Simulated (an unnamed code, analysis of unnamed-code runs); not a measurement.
```cif
data_la8sc8o23
_symmetry_space_group_name_H-M 'P 1'
_symmetry_Int_Tables_number 1
_cell_length_a 9.9392
_cell_length_b 8.1555
_cell_length_c 10.0184
_cell_angle_alpha 65.374
_cell_angle_beta 48.237
_cell_angle_gamma 66.389
_cell_volume 541.52
loop_
_atom_site_label
_atom_site_type_symbol
_atom_site_fract_x
_atom_site_fract_y
_atom_site_fract_z
_atom_site_occupancy
La1 La 0.15823 0.86374 0.09191 1
La2 La 0.65824 0.35725 0.59144 1
La3 La 0.35375 0.15399 0.39184 1
La4 La 0.85807 0.64970 0.89563 1
La5 La 0.13686 0.34280 0.11276 1
La6 La 0.64040 0.85576 0.60961 1
La7 La 0.35053 0.63565 0.40659 1
La8 La 0.84365 0.14255 0.89958 1
Sc9 Sc 0.25152 0.74688 0.75157 1
Sc10 Sc 0.74903 0.25025 0.24763 1
Sc11 Sc 0.24480 0.24938 0.75036 1
Sc12 Sc 0.75178 0.75159 0.25003 1
Sc13 Sc 0.99995 0.50370 0.49791 1
Sc14 Sc 0.49992 0.99493 0.00475 1
Sc15 Sc 0.00289 0.99716 0.50069 1
Sc16 Sc 0.49873 0.49986 0.99829 1
O17 O 0.30436 0.59091 0.94588 1
O18 O 0.81434 0.09510 0.43578 1
O19 O 0.09259 0.30765 0.65774 1
O20 O 0.59267 0.80694 0.15682 1
O21 O 0.90850 0.69560 0.34131 1
O22 O 0.19520 0.90387 0.55547 1
O23 O 0.69463 0.40461 0.05492 1
O24 O 0.17895 0.52060 0.77360 1
O25 O 0.67454 0.02840 0.26945 1
O26 O 0.03154 0.17762 0.02830 1
O27 O 0.52683 0.67215 0.52565 1
O28 O 0.28209 0.51461 0.28031 1
O29 O 0.77173 0.02939 0.77121 1
O30 O 0.02956 0.27152 0.42763 1
O31 O 0.52160 0.77310 0.92817 1
O32 O 0.32151 0.97280 0.72855 1
O33 O 0.82206 0.47835 0.22286 1
O34 O 0.47900 0.32219 0.47932 1
O35 O 0.96954 0.82688 0.96828 1
O36 O 0.22230 0.98807 0.21749 1
O37 O 0.72444 0.47562 0.72224 1
O38 O 0.47819 0.22305 0.07021 1
O39 O 0.98196 0.72217 0.57438 1
_calc_subject 'Does the charge change how O moves in LaScO3 (Pnma)?'
_calc_method 'plane-wave PAW DFT, PBE; nudged elastic band between two relaxed defect structures (and 2 further levels or steps)'
_calc_program 'unnamed code and analysis of the unnamed code runs 0.2.0'
_calc_settings_of_one_run 'cutoff 420 eV, 1×1×1 k-mesh, hop length ideal 2.94065 Å, images 3, climbing True, optimiser quadratic models, initial path idpp, NEB f tol 0.03 eV/Å'
_calc_cost '2 runs, 8.1 min in all on 4 threads of Arm Neoverse V1, shared host (the runs of this entry)'
_calc_notes 'One k-point samples the zone, so gaps and level spacings can miss the band edges. The program’s warnings: symmetry auto disabled. What this leaves open: one k-point off the zone centre stands for the whole zone; periodic copies of the defect are only 8.2 Å apart; spin–orbit coupling, which can matter with heavy atoms, is left out.'
_calc_barrier_at_charge_plus_2 '0.56 eV'
_calc_barrier_at_charge_0 '1.49 eV'
```

[Logs are printed without paths, hosts, clocks, repeated set-up lines and the standing remarks that a program may print on its own settings, such as how far it seeks lower states.]

[Hosts, paths, dates, database ids (printed as entryN), source tags and the programs' standing remarks are cut or masked in the printed files.]
